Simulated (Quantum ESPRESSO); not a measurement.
# Density vectors, real-space grid and wave-function memory for a plane-wave calculation of delafossite FeAgO₂

Before a plane-wave calculation is started, its cell and cutoffs already fix the number of Fourier coefficients and the size of the grid. With the numbers of bands, k-points and spins, they also give the storage for the wave functions. These figures are a first guide to what the job asks of a machine. The case here is rhombohedral delafossite FeAgO₂, a layered oxide, in a cell of 8 atoms. The starting structure came from the Crystallography Open Database.

| quantity | symbol | value | unit | origin |
| --- | --- | --- | --- | --- |
| volume of the cell | V | 99.13 | Å³ | from the cell |
| length of cell vector 1 | ∣a_1∣ | 12.88 | Å | from the cell |
| length of cell vector 2 | ∣a_2∣ | 12.52 | Å | from the cell |
| length of cell vector 3 | ∣a_3∣ | 12.52 | Å | from the cell |
| cutoff of the wave functions | E_c | 544.2 | eV | setting of the run |
| cutoff of the density | E_ρ | 3810 | eV | setting of the run |
| potentials | set | GBRV 1.5 PBEsol | – | setting of the run |
| states at each k-point | N_b | 60 | – | computed [1] |
| irreducible k-points | N_k | 35 | – | computed [1] |
| spin channels | N_s | 2 | – | setting of the run |
| hardware | host | Arm Neoverse V2, 4 processes in 4 pools of k-points | – | computed [1] |

[1] Computed: Quantum ESPRESSO 7.5, DFT, PBEsol, plane waves with GBRV 1.5 PBEsol potentials, no spin-orbit coupling.

Constants: ħ^2/2m_0 = 3.81 eV Å².

## A student's solution for the density

*Student's work; it contains a mistake.*

The vectors with ħ²G²/2m₀ ≤ E fill a sphere, and each owns a volume (2π)³/V of reciprocal space. With the cutoff of the calculation,

N_G = V [E_c/(ħ²/2m₀)]^(3/2) / 6π²

N_G = 99.13 × (544.2/3.8100)^1.5 / (6 × π²) = 2858

The density needs 2858 reciprocal-lattice vectors.

## The density reaches further than the wave functions

*Tutor's comments, from here on.*

The counting law is right, but the sphere is the wrong one. E_c limits the wave functions, which are expanded as

ψ_nk(r) = V^(−1/2) Σ_G c_nk(G) exp[i(k + G)·r], with ħ²|k + G|²/2m₀ ≤ E_c

The density contains ψ*ψ, and so the differences G − G′ of two vectors in this sphere. These reach twice its radius, which means four times its energy. The augmentation charges of ultrasoft potentials vary faster still and call for a larger ratio. The run uses

E_ρ/E_c = 3810/544.2 = 7.00

The slip could have been noticed without a computer: a density with no more coefficients than one wave function cannot hold that wave function's square.

## Counting vectors in the right sphere

The radius of the density sphere is

G_ρ = √[E_ρ/(ħ²/2m₀)] = √(3810/3.8100) = 31.623 Å⁻¹

Dividing the sphere's volume by the volume per vector replaces a count of discrete points by a ratio of volumes:

N_G = (4π/3)G_ρ³ / [(2π)³/V] = VG_ρ³/6π²

N_G = 99.13 × 31.623³ / (6 × π²) = 3.135×10⁶ / (6 × π²) = 52940

The number of plane waves follows from the same law with the smaller cutoff. The shift of the sphere by k is neglected, so every k-point gets the same number:

N_pw = N_G/(E_ρ/E_c)^(3/2) = 52940/7.00^1.5 = 2860

Apart from rounding, this is the student's number. He had counted the plane waves of a wave function.

## From the sphere to the grid

Let m_i be the index of G along the i-th reciprocal vector. Then G·a_i = 2πm_i, and since |G| ≤ G_ρ,

|m_i| ≤ G_ρ|a_i|/2π

The bounds are

m₁: 31.623 × 12.88/(2 × π) = 64.82

m₂ and m₃: 31.623 × 12.52/(2 × π) = 63.01

Each bound is cut to its integer part. Indices from −m to m need 2m + 1 points, and this number is raised to the next one with no prime factor above 5, which suits the fast Fourier transform:

n₁: 2 × 64 + 1 = 129, raised to 135

n₂ and n₃: 2 × 63 + 1 = 127, raised to 128

The points lie roughly 0.1 Å apart along each cell vector. The sphere fills the share

f = N_G/(n₁n₂n₃) = 52940/(135 × 128 × 128) = 0.0239

Without the rounding of the grid, n_i ≈ G_ρ|a_i|/π, and the cutoff drops out:

f ≈ πV/(6|a₁||a₂||a₃|)

An orthogonal cell would give π/6, about one half. Here the expression gives about 0.026, because the cell is strongly skewed. A filling of a few per cent is therefore no sign of error in this case. The student's count would have filled only about 0.0013 of the grid, and that does disagree with the geometry.

## Storing the wave functions

A complex number in double precision takes 16 bytes. For all bands, k-points and spins,

M_ψ = 16 N_pw N_b N_k N_s

M_ψ = 16 × 2860 × 60 × 35 × 2 / 2²⁰ = 183 MiB

## Against the program's own figures

The reference is the Quantum ESPRESSO run with these same cutoffs. It tests the counting, not whether the cutoffs are high enough for FeAgO₂.

| quantity | estimate | reference | unit | estimate less reference |
| --- | --- | --- | --- | --- |
| vectors of the density, against the program's count | 52940 | 53027 (a) | – | −87 (−0.2 %) |
| grid along vector 1, against the grid used | 135 | 144 (a) | – | −9.0 |
| grid along vector 2, against the grid used | 128 | 125 (a) | – | +3.0 |
| grid along vector 3, against the grid used | 128 | 125 (a) | – | +3.0 |
| wave functions, beside the peak memory of the run | 183 | 3300 (a) | MiB | −3120 (factor 0.055) |

(a) Full calculation, as in [1].

The number of density vectors agrees: a count of lattice points in a sphere scatters about the volume estimate by such amounts.

Along vectors 2 and 3 the program uses fewer points than the estimate, which no rounding up can explain. A grid of 125 = 2 × 62 + 1 points has room only for indices up to 62, so index 63 does not occur in the sphere. The cause is the rounding of |a₂| and |a₃| in the table: with the unrounded cell vectors the bound falls just below 63, and the integer part is 62.

Along vector 1 the program goes from 135 to 144, the next even number with no prime factor above 5. The primitive cell of this structure has 4 atoms; the cell used is doubled to hold an antiferromagnetic order, and a₁/2 is the translation that joins its halves. It carries spin up onto spin down, so it is no symmetry by itself. Combined with another operation, such as an inversion, it can be one, and the grid must then be even along a₁. This is the likely reason for the larger number.

The peak memory is a different quantity from M_ψ, and the large gap is no failure of the estimate. The peak also includes grids, augmentation tables, mixing history and work arrays, while wave functions may be kept on disk. The skewed cell makes the grids costly: one complex array on the grid takes roughly 35 MiB. The four processes divide the k-points, not the grid, so each holds its own copy. Together these copies take roughly 140 MiB per array, about three quarters of the storage for all the wave functions.

## The next calculation

A better estimate would start from the unrounded cell and list the reciprocal-lattice vectors one by one. It would raise N_G slightly, lower n₂ and n₃, and, with the symmetry condition included, raise n₁.

A better run would describe the same lattice by its shortest vectors. With the same k-points, V, N_G and the storage for the wave functions would stay practically the same. The product |a₁||a₂||a₃| would fall, and with it the number of grid points, the cost of the Fourier transforms and the peak memory; f would rise towards π/6.

The run (Quantum ESPRESSO's pw.x, SCF, PBEsol, spin-polarised, FeAgO2, 8 atoms, k-mesh 4×8×8, cutoff 544.2 eV) took 21 min on 4 MPI ranks of Arm Neoverse V2, shared host.
